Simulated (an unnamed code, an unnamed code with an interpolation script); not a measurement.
## From a coarse GW mesh to bands everywhere: K2OsO2Cl4 (I4/mmm)

Aim: the G0W0 bands of K2OsO2Cl4 (I4/mmm) along the symmetry lines, with the gap off the mesh.

Calculated with the unnamed code; LDA, Wannier functions and G0W0, plane waves, PAW.

## 1. The structure

The structure is tetragonal, space group I4/mmm (No. 139). The conventional cell has a = 6.991 Å, b = 6.991 Å, c = 8.752 Å, α = 90.00°, β = 90.00°, γ = 90.00°. Nearest to K lie 8 Cl at 3.30 Å and 4 O at 3.52 Å. Os has 2 O at 1.75 Å and 4 Cl at 2.38 Å nearest. Nearest to Cl lie 1 Os at 2.38 Å and 4 K at 3.30 Å. Nearest to O lie 1 Os at 1.75 Å and 4 K at 3.52 Å. Farther neighbours and most contacts between anions are not listed.

The cell and positions come from the Crystallography Open Database and are kept as given unless a step says otherwise. Spin-orbit coupling is left out unless a step names it.

## 2. LDA bands

The cheap functional maps the bands first; the places of the edges decide which points the dearer methods must see.

This step: DFT, LDA, plane waves, PAW; PAW set soft_1.

input.yaml

```yaml
crystal:
  lattice:
    - [-3.4955, 3.4955, 4.376]
    - [3.4955, -3.4955, 4.376]
    - [3.4955, 3.4955, -4.376]
  atoms:
    - { symbol: K, position: [0.75, 0.25, 0.5] }
    - { symbol: K, position: [0.25, 0.75, 0.5] }
    - { symbol: Os, position: [0.0, 0.0, 0.0] }
    - { symbol: Cl, position: [0.2406, 0.2406, 0.4812] }
    - { symbol: Cl, position: [0.2406, 0.7594, 0.0] }
    - { symbol: Cl, position: [0.7594, 0.7594, 0.5188] }
    - { symbol: Cl, position: [0.7594, 0.2406, 0.0] }
    - { symbol: O, position: [0.1999, 0.1999, 0.0] }
    - { symbol: O, position: [0.8001, 0.8001, 0.0] }
kpoints:
  mp_grid: { grid: [4, 4, 4] }
  band_path:
    path:
      - [[0.0, 0.0, 0.0], [0.0, 0.0, 0.5], [0.25, 0.25, 0.25], [0.0, 0.5, 0.0], [0.0, 0.0, 0.0], [0.5, 0.5, -0.5], [0.40951591, 0.59048409, -0.40951591]]
      - [[-0.40951591, 0.40951591, 0.40951591], [0.0, 0.0, 0.0]]
      - [[0.0, 0.0, 0.5], [-0.31903181, 0.31903181, 0.5]]
      - [[0.5, 0.5, -0.31903181], [0.5, 0.5, -0.5]]
    npoints: 10
hamiltonian:
  xc: lda
  pseudopotentials: { kind: paw, paw: { folder: soft_1 }, xc_functional: pbe }
scf:
  occupations: { method: fermi_dirac, width: 0.02 }
  n_extra_bands: 113
output:
  eigenvalues: true
  fatbands: true
  write_density: true
  write_potential: true
  elf: true
  volumetric_format: npy
```

Run with:

```bash
$ dft run input.yaml --threads 8 --pin off --max-ram 18432MiB --backend cpu --events-out ev --progress --plain --runs-dir out
```

Numbers of over 12 decimals in the logs are rounded to 6 here.

The log of the run:

```text
scf.n_extra_bands = 113 over 37 filled bands (N_el = 74.0): the run solves 150 bands
Engine: dft, x86_64-unknown-linux-gnu
Pseudopotentials: kind: paw
Pseudopotential: K, paw, valence charge 9, recommended cutoff 420 eV (normal), soft_1/K.paw
Pseudopotential: Os, paw, valence charge 16, recommended cutoff 420 eV (normal), soft_1/Os.paw
Pseudopotential: Cl, paw, valence charge 7, recommended cutoff 420 eV (normal), soft_1/Cl.paw
Pseudopotential: O, paw, valence charge 6, recommended cutoff 420 eV (normal), soft_1/O.paw
Functional definition: SPW92
  exchange = slater_x
  correlation = pw_c
Crystal: 9 atoms, lattice volume = 213.873 Å³
Basis set: ecut = 420 eV, 4131 PW (Γ)
Bands: 150, of which v1, the nominal top of the filled ones, is band 37 counted from 1 (36 counted from 0)
Symmetry: 16 space group operations
Space group: I4/mmm (ITA 139), of the structure as read, at distance tolerance 6.0e-5 Å
k-points: 13 of 64
Non-local potential: K, projectors of the file, l = 0: 3, l = 1: 2, l = 2: 2
Non-local potential: Os, projectors of the file, l = 0: 3, l = 1: 2, l = 2: 2, l = 3: 1
Non-local potential: Cl, projectors of the file, l = 0: 2, l = 1: 2, l = 2: 1
Non-local potential: O, projectors of the file, l = 0: 2, l = 1: 2, l = 2: 1
PAW form: soft (Blöchl's): semilocal exchange-correlation on the pseudo side does not see the compensation charge
PAW frozen core: K, regenerated for the run's functional, and the local potential with it (the file was generated under x = pbe(κ = 0.804, μ = 0.219515), c = pbe(β = 0.066725))
PAW frozen core: Os, regenerated for the run's functional, and the local potential with it (the file was generated under x = pbe(κ = 0.804, μ = 0.219515), c = pbe(β = 0.066725))
PAW frozen core: Cl, regenerated for the run's functional, and the local potential with it (the file was generated under x = pbe(κ = 0.804, μ = 0.219515), c = pbe(β = 0.066725))
PAW frozen core: O, regenerated for the run's functional, and the local potential with it (the file was generated under x = pbe(κ = 0.804, μ = 0.219515), c = pbe(β = 0.066725))
PAW one-centre angular grid: K, 110 points (default); XC on 64 Gauss nodes
PAW one-centre angular grid: Os, 590 points (default); XC on 64 Gauss nodes
PAW one-centre angular grid: Cl, 110 points (default); XC on 64 Gauss nodes
PAW one-centre angular grid: O, 110 points (default); XC on 64 Gauss nodes
Initial density: superposition of atomic densities (chi_scale 0.1, normalization cell, long waves kept (reshape's long-wave potential 0.01 eV rms))
Initial wavefunctions: pseudopotential atomic-orbital guess
Functional: x = slater, c = lda
SCF iter   1: F=—  HF=-19408.488158 eV  |F-HF|=—  |Δ(HF+E_count)|=         —  Δρ=5.39e-2  dr2=6.97e0  ethr=3.10e-3  ⟨swp⟩=5.0  Hψ=8549  notcnv=0  defer=1115
preconditioner: auto → Resta (q_TF=auto, 2.286 Å⁻¹)  ε∞=1.6  [insulator: Δε(μ)=2.121 eV  Ē_g=26.588 eV  σ=0.020 eV  W_gap=1.00  n_scr=42 (ndim 8)  ℏωp=20.0 eV  f_vac=0.016  D(μ)=0.00/eV (n_scr^D=0)  ε∞_Penn≈1.6]
SCF iter   2: F=—  HF=-19405.545847 eV  |F-HF|=—  |Δ(HF+E_count)|=    2.94e0  Δρ=2.37e-2  dr2=1.16e0  ethr=3.10e-3  ⟨swp⟩=2.0  Hψ=2735  notcnv=0  defer=1412
SCF iter   3: F=—  HF=-19405.447673 eV  |F-HF|=—  |Δ(HF+E_count)|=   9.82e-2  Δρ=2.88e-2  dr2=2.37e0  ethr=1.57e-3  ⟨swp⟩=2.2  Hψ=1024  notcnv=0  defer=1412
SCF iter   4: F=—  HF=-19405.102623 eV  |F-HF|=—  |Δ(HF+E_count)|=   3.45e-1  Δρ=7.83e-3  dr2=1.36e-1  ethr=1.57e-3  ⟨swp⟩=2.0  Hψ=2333  notcnv=0  defer=1412
SCF iter   5: F=—  HF=-19405.073373 eV  |F-HF|=—  |Δ(HF+E_count)|=   2.93e-2  Δρ=2.13e-3  dr2=9.21e-3  ethr=1.84e-4  ⟨swp⟩=2.0  Hψ=838  notcnv=0  defer=1414
SCF iter   6: F=—  HF=-19405.071256 eV  |F-HF|=—  |Δ(HF+E_count)|=   2.12e-3  Δρ=5.37e-4  dr2=4.14e-4  ethr=1.24e-5  ⟨swp⟩=2.0  Hψ=992  notcnv=0  defer=1414
SCF iter   7: F=—  HF=-19405.071301 eV  |F-HF|=—  |Δ(HF+E_count)|=   4.53e-5  Δρ=1.74e-4  dr2=3.96e-5  ethr=5.60e-7  ⟨swp⟩=1.9  Hψ=974  notcnv=0  defer=1414
SCF iter   8: F=—  HF=-19405.071255 eV  |F-HF|=—  |Δ(HF+E_count)|=   4.61e-5  Δρ=2.46e-5  dr2=9.27e-7  ethr=5.35e-8  ⟨swp⟩=1.8  Hψ=1188  notcnv=0  defer=1414
SCF iter   9: F=-19405.071255 eV  HF=-19405.071255 eV  |F-HF|=4.41e-8  |Δ(HF+E_count)|=   4.34e-7  Δρ=6.23e-6  dr2=4.95e-8  ethr=1.35e-10  ⟨swp⟩=14.5  Hψ=15658  notcnv=0
SCF 1 converged in 9 iterations: F = -19405.071255 eV  dr2 = 4.95e-8
[...]
NSCF: frozen V_eff on 94 k-points
SCF converged after 9 iterations
Free energy (F): -19405.071255 eV
Harris-Foulkes:  -19405.071255 eV  (|F-HF|=4.41e-8)
Internal energy: -19405.071255 eV  (E = F + TS)
E sigma→0 (E₀):  -19405.071255 eV
Fermi energy:    4.082424 eV
--- Per-component energies (eV) ---
  E_band       = -766.555820
  E_kinetic    = 1935.501483
  E_local      = -6017.832030  (includes V_loc(G=0)·N_el)
  E_nonlocal   = 471.935779
  E_hartree    = 2237.038756
  E_xc         = -1059.103044
  E_vxc        = -1211.778751  (∫ρ·V_xc dr)
  E_paw        = -13068.629404  (= ΣΔE_a)
  E_vpaw       = -418.457783  (= ΣTr[D̂ρ^β])
  E_aug_tail   = 0.002524  (compensation charges beyond the density's cutoff)
  E_ewald      = -3905.818952
  E_core_change = 1.833634  (= ΣΔE_core)
  E_smearing   = -0.000000  (= −TS)
  E_closure    = 0.000000  (closes the sum)
  Σ components = -19405.071255   (vs F -19405.071255, Δ=0.00e0)
--- Band table (eV; the first three rows and the last of 13) ---
  k-point 0: bands = [... 33 lower, 1.8691, 1.8691, 2.2569, 2.8318, 4.8335, 4.8335, 6.1196, 7.4752, ... 109 higher]
  k-point 1: bands = [... 33 lower, 1.6679, 1.8656, 1.9181, 3.1478, 4.8148, 4.9389, 5.7220, 7.9732, ... 109 higher]
  k-point 2: bands = [... 33 lower, 1.6621, 1.7031, 1.7458, 3.3754, 4.7986, 5.0472, 5.2786, 8.2032, ... 109 higher]
  k-point 12: bands = [... 33 lower, 1.7056, 1.7056, 2.1929, 2.7041, 5.0547, 5.0547, 6.1077, 6.8735, ... 109 higher]
```

The job ended after 15 s (8 threads of AMD EPYC 9B14 (Zen 4), shared host; peak memory 2.3 GiB).

Reading the cycles: dr2 is the Hartree energy of the density residual (eV), the measure of convergence; HF is the Harris–Foulkes estimate of the energy, which meets the free energy F at convergence.

This step gave:

- filled bands: 37
- gap: 1.423 eV
- valence top at: X
- conduction bottom at: X
- least direct gap: 1.423 eV

The gap is direct, at (0.000, 0.000, 0.500).

Valence density in the ac plane of the conventional cell at fractional y = 0.000, with atoms of K and Os and O within 0.2 Å of it. It is the smooth field of the valence electrons, not physical close to the nuclei.

Ten even steps from '_' (0.0 e/Å³) to '@' (8.3 e/Å³), each cell a mean:
```
@@**..____________________________==%%
==::______________________________..--
::..________________________________..
**::______________....____________..==
@@--____________::==--..__________..**
==..__________..--++==::__________..--
________________::==--..______________
________________......________________
______________________________________
______________________________________
______________________________________
______________________________________
______________________________________
______________________________________
______________________________________
________________..::::..______________
::____________..--++==::____________..
##::__________..--++==::__________..++
%%--____________..--::..__________..**
==..______________________________..--
::..________________________________::
**--..____________________________::++
@@##::__________________________..==@@
```
Columns run along a (7.0 Å), rows up along c (8.8 Å), edges of the conventional cell, whose origin can differ from the input's. Atoms in or near the plane, at fractional coordinates: K at (0.50, 0.75), K at (0.50, 0.25), Os at (0.00, 0.00), O at (0.00, 0.20), O at (0.00, 0.80).

ELF in the ac plane of the conventional cell at fractional y = 0.000, with atoms of K and Os and O within 0.2 Å of it. It is the smooth field of the valence electrons, not physical close to the nuclei.

Ten even steps from '_' (0.00) to '@' (0.87), each cell a mean:
```
****++--..__________________..::==****
++==--::..____________________..::====
**++==..______..--++==..______..--++**
##%%**::____..++%%@@@@##::____..++%%%%
++%%##--____--%%@@@@@@@@**..__..**%%##
@@@@##--____++@@@@##%%@@##..__..++@@@@
@@%%++..____--%%@@@@@@@@**..____--##@@
**==..______..++%%@@@@##--________--++
..____________..--++==::______________
______________________________________
______________________________________
______________________________________
______________________________________
________________..::..________________
--..__________::**####==..________..::
%%**--______::##@@@@@@%%==______..++##
@@@@**::____==@@@@%%@@@@##..____==%%@@
##@@##--____==@@@@##%%@@##..__..**@@%%
++%%##--____::##@@@@@@@@==____..++%%##
####++::______--**%%##==..____..==##%%
====--..________..::::________..::--==
**++==::..____________________..--++**
++##**--..__________________..::++##**
```
Columns run along a (7.0 Å), rows up along c (8.8 Å), edges of the conventional cell, whose origin can differ from the input's. Atoms in or near the plane, at fractional coordinates: K at (0.50, 0.75), K at (0.50, 0.25), Os at (0.00, 0.00), O at (0.00, 0.20), O at (0.00, 0.80).

## 3. Wannier functions (Cl:3p O:2p Os:5d) on 8×8×8

Localised functions give a small Hamiltonian that interpolates between mesh points at no cost.

This step: maximally localised Wannier functions, LDA, plane waves, PAW; PAW set soft_1.

input.yaml, the sections that differ from step 2:

```yaml
kpoints:
  mp_grid: { grid: [4, 4, 4] }
scf:
  occupations: { method: fixed }
  n_extra_bands: 113
output:
  wannier:
    kmesh: [8, 8, 8]
    projections:
      - { species: Cl, l: p, shell: 3 }
      - { species: O, l: p, shell: 2 }
      - { species: Os, l: d, shell: 5 }
    minimise: true
    write_hr: true
    seedname: w
    conv_tol: 1.0e-06
    max_iter: 20000
    stability_check: false
    disentanglement:
      window: [-2.82, 9.8]
      frozen_window: [-2.82, 6.8]
      conv_tol: 1.0e-08
# crystal, hamiltonian: as in step 2
```

The log of the run:

```text
[...]
Crystal: 9 atoms, lattice volume = 213.873 Å³
Basis set: ecut = 420 eV, 4131 PW (Γ)
Bands: 150, of which v1, the nominal top of the filled ones, is band 37 counted from 1 (36 counted from 0)
Symmetry: 16 space group operations
[...]
k-points: 13 of 64
[...]
SCF iter   1: F=—  HF=-19408.488394 eV  |F-HF|=—  |Δ(HF+E_count)|=         —  Δρ=5.39e-2  dr2=6.99e0  ethr=3.10e-3  ⟨swp⟩=4.0  Hψ=6825  notcnv=0  defer=1430
[...]
SCF iter   9: F=-19405.071255 eV  HF=-19405.071255 eV  |F-HF|=4.45e-8  |Δ(HF+E_count)|=   4.32e-7  Δρ=6.37e-6  dr2=5.06e-8  ethr=1.35e-10  ⟨swp⟩=15.5  Hψ=16934  notcnv=0
SCF 1 converged in 9 iterations: F = -19405.071255 eV  dr2 = 5.06e-8
[...]
NSCF: frozen V_eff on 63 k-points
the Wannier pass solved 63 of the 512 points of its mesh, and has the states at the others by symmetry: states obtained by the crystal's operations at points that were solved too leave a residual of 7.30e-13 eV (read by the count's bands and the next), within 6.67e-6 eV
SCF converged after 9 iterations
Free energy (F): -19405.071255 eV
[...]
Internal energy: -19405.071255 eV  (E = F + TS)
E sigma→0 (E₀):  -19405.071255 eV
Fermi energy:    3.375430 eV
[...]
--- Band table (eV; the first three rows and the last of 13) ---
  k-point 0: bands = [... 33 lower, 1.8691, 1.8691, 2.2569, 2.8318, 4.8335, 4.8335, 6.1196, 7.4752, ... 109 higher]
  k-point 1: bands = [... 33 lower, 1.6679, 1.8656, 1.9181, 3.1478, 4.8148, 4.9389, 5.7220, 7.9732, ... 109 higher]
  k-point 2: bands = [... 33 lower, 1.6621, 1.7031, 1.7458, 3.3754, 4.7986, 5.0472, 5.2786, 8.2032, ... 109 higher]
  k-point 12: bands = [... 33 lower, 1.7056, 1.7056, 2.1929, 2.7041, 5.0547, 5.0547, 6.1077, 6.8735, ... 109 higher]
Wannier search: line search 1 of at most 20000: gauge-dependent spread (as the search counts it) 0.7875370 Å², largest recent change 1.2e-1 Å² against conv_tol 1.0e-6 Å², 0 stops escaped
```

Wall time 48 s (8 threads); peak memory 6.9 GiB.

This step gave:

```yaml
gauge_invariant_spread: 28.41 Å²
diagonal_spread: 3.06e-4 Å²
off_diagonal_spread: 0.5487 Å²
total_spread: 28.96 Å²
least_projectability: 0.4014
localisation_steps: 74
disentanglement_steps: 121
r_m_s_interpolation_error: 1.83e-5 eV
r_m_s_error_near_the_gap: 1.91e-5 eV
```

Near the gap the model misses directly solved bands by 0.0 meV r.m.s. and by 0 meV at most in the window tested. This tests the starting bands, not the corrections carried with them.

Wannier functions, by row:

| function | x (Å) | y (Å) | z (Å) | spread (Å²) | nearest atom | distance (Å) |
| --- | --- | --- | --- | --- | --- | --- |
| 1 | 1.666 | 1.666 | 0 | 1.373 | Cl4 | 0.023 |
| 2 | 1.733 | 1.669 | 0 | 1.398 | Cl4 | 0.052 |
| 3 | 1.669 | 1.733 | 0 | 1.398 | Cl4 | 0.052 |
| 4 | 1.83 | -1.83 | 4.376 | 1.373 | Cl5 | 0.023 |
| 5 | 1.763 | -1.826 | 4.376 | 1.398 | Cl5 | 0.052 |
| 6 | 1.826 | -1.763 | 4.376 | 1.398 | Cl5 | 0.052 |
| 7 | 1.83 | 1.83 | 4.376 | 1.373 | Cl6 | 0.023 |
| 8 | 1.763 | 1.826 | 4.376 | 1.398 | Cl6 | 0.052 |
| 9 | 1.826 | 1.763 | 4.376 | 1.398 | Cl6 | 0.052 |
| 10 | -1.83 | 1.83 | 4.376 | 1.373 | Cl7 | 0.023 |
| 11 | -1.763 | 1.826 | 4.376 | 1.398 | Cl7 | 0.052 |
| 12 | -1.826 | 1.763 | 4.376 | 1.398 | Cl7 | 0.052 |
| 13 | 0 | 0 | 1.728 | 1.033 | O8 | 0.021 |
| 14 | 0 | 0 | 1.729 | 0.748 | O8 | 0.021 |
| 15 | 0 | 0 | 1.729 | 0.748 | O8 | 0.021 |
| 16 | 0 | 0 | 7.024 | 1.033 | O9 | 0.021 |
| 17 | 0 | 0 | 7.023 | 0.748 | O9 | 0.021 |
| 18 | 0 | 0 | 7.023 | 0.748 | O9 | 0.021 |
| 19 | 0 | 0 | 0 | 2.441 | Os3 | 0 |
| 20 | 0 | 0 | 0 | 1.051 | Os3 | 0 |
| 21 | 0 | 0 | 0 | 1.051 | Os3 | 0 |
| 22 | 0 | 0 | 0 | 1.2 | Os3 | 0 |
| 23 | 0 | 0 | 0 | 1.478 | Os3 | 0 |

Frozen up to 3.42 eV; above it the model need not follow the bands. Electronic bands along the path, in eV, zero at the valence-band top:

| point | band 34 | band 35 | band 36 | band 37 | band 38 | band 39 | band 40 | band 41 |
| --- | --- | --- | --- | --- | --- | --- | --- | --- |
| Γ | -1.51 | -1.51 | -1.12 | -0.54 | 1.46 | 1.46 | 2.74 | 4.22 |
| halfway | -1.71 | -1.51 | -1.46 | -0.23 | 1.44 | 1.56 | 2.35 | 4.60 |
| X | -1.71 | -1.67 | -1.63 | 0.00 | 1.42 | 1.67 | 1.90 | 4.83 |
| halfway | -1.76 | -1.65 | -1.61 | 0.00 | 1.45 | 1.62 | 1.92 | 4.82 |
| P | -1.90 | -1.60 | -1.60 | 0.00 | 1.52 | 1.52 | 1.94 | 4.82 |
| halfway | -1.73 | -1.63 | -1.57 | -0.14 | 1.52 | 1.52 | 2.18 | 4.64 |
| N | -1.66 | -1.53 | -1.53 | -0.33 | 1.51 | 1.53 | 2.43 | 4.46 |
| halfway | -1.60 | -1.51 | -1.30 | -0.41 | 1.49 | 1.50 | 2.57 | 4.34 |
| Γ | -1.51 | -1.51 | -1.12 | -0.54 | 1.46 | 1.46 | 2.74 | 4.22 |
| halfway | -1.55 | -1.55 | -1.15 | -0.61 | 1.55 | 1.55 | 2.74 | 3.85 |
| M | -1.67 | -1.67 | -1.18 | -0.67 | 1.68 | 1.68 | 2.73 | 3.50 |
| halfway | -1.70 | -1.66 | -1.20 | -0.63 | 1.67 | 1.68 | 2.71 | 3.55 |
| S | -1.66 | -1.64 | -1.26 | -0.55 | 1.65 | 1.66 | 2.64 | 3.70 |
| jump to S0 | -1.66 | -1.64 | -1.26 | -0.55 | 1.65 | 1.66 | 2.64 | 3.70 |
| halfway | -1.53 | -1.51 | -1.51 | -0.33 | 1.51 | 1.54 | 2.44 | 4.52 |
| Γ | -1.51 | -1.51 | -1.12 | -0.54 | 1.46 | 1.46 | 2.74 | 4.22 |
| jump to X | -1.71 | -1.67 | -1.63 | 0.00 | 1.42 | 1.67 | 1.90 | 4.83 |
| halfway | -1.69 | -1.65 | -1.59 | -0.13 | 1.48 | 1.67 | 2.12 | 4.53 |
| R | -1.69 | -1.62 | -1.35 | -0.43 | 1.60 | 1.68 | 2.52 | 3.89 |
| jump to G | -1.69 | -1.62 | -1.35 | -0.43 | 1.60 | 1.68 | 2.52 | 3.89 |
| halfway | -1.70 | -1.68 | -1.22 | -0.60 | 1.66 | 1.68 | 2.68 | 3.60 |
| M | -1.67 | -1.67 | -1.18 | -0.67 | 1.68 | 1.68 | 2.73 | 3.50 |

The same for Kohn-Sham, solved directly:

| point | band 34 | band 35 | band 36 | band 37 | band 38 | band 39 | band 40 | band 41 |
| --- | --- | --- | --- | --- | --- | --- | --- | --- |
| Γ | -1.51 | -1.51 | -1.12 | -0.54 | 1.46 | 1.46 | 2.74 | 4.10 |
| X | -1.71 | -1.67 | -1.63 | 0.00 | 1.42 | 1.67 | 1.90 | 4.83 |
| P | -1.90 | -1.60 | -1.60 | 0.00 | 1.52 | 1.52 | 1.94 | 4.82 |
| N | -1.66 | -1.53 | -1.53 | -0.33 | 1.51 | 1.53 | 2.43 | 4.46 |
| Γ | -1.51 | -1.51 | -1.12 | -0.54 | 1.46 | 1.46 | 2.74 | 4.10 |
| M | -1.67 | -1.67 | -1.18 | -0.67 | 1.68 | 1.68 | 2.73 | 3.50 |
| S | -1.66 | -1.64 | -1.26 | -0.55 | 1.65 | 1.66 | 2.64 | 3.70 |
| S0 | -1.66 | -1.64 | -1.26 | -0.55 | 1.65 | 1.66 | 2.64 | 3.70 |
| Γ | -1.51 | -1.51 | -1.12 | -0.54 | 1.46 | 1.46 | 2.74 | 4.10 |
| X | -1.71 | -1.67 | -1.63 | 0.00 | 1.42 | 1.67 | 1.90 | 4.83 |
| R | -1.69 | -1.62 | -1.35 | -0.43 | 1.60 | 1.68 | 2.52 | 3.89 |
| G | -1.69 | -1.62 | -1.35 | -0.43 | 1.60 | 1.68 | 2.52 | 3.89 |
| M | -1.67 | -1.67 | -1.18 | -0.67 | 1.68 | 1.68 | 2.73 | 3.50 |

[end of part 1 of 2]

[Paths, hosts, dates, memory and timing lines, banners, echoed tables and standing remarks are left out of the program output.]

[Logs are printed without paths, hosts, clocks, repeated set-up lines and the standing remarks that a program may print on its own settings, such as how far it seeks lower states.]

[Runs of the session that timed out or met a known fault of the program may be left out.]

[Hosts, paths, dates, database ids (printed as entryN), source tags and the programs' standing remarks are cut or masked in the printed files.]
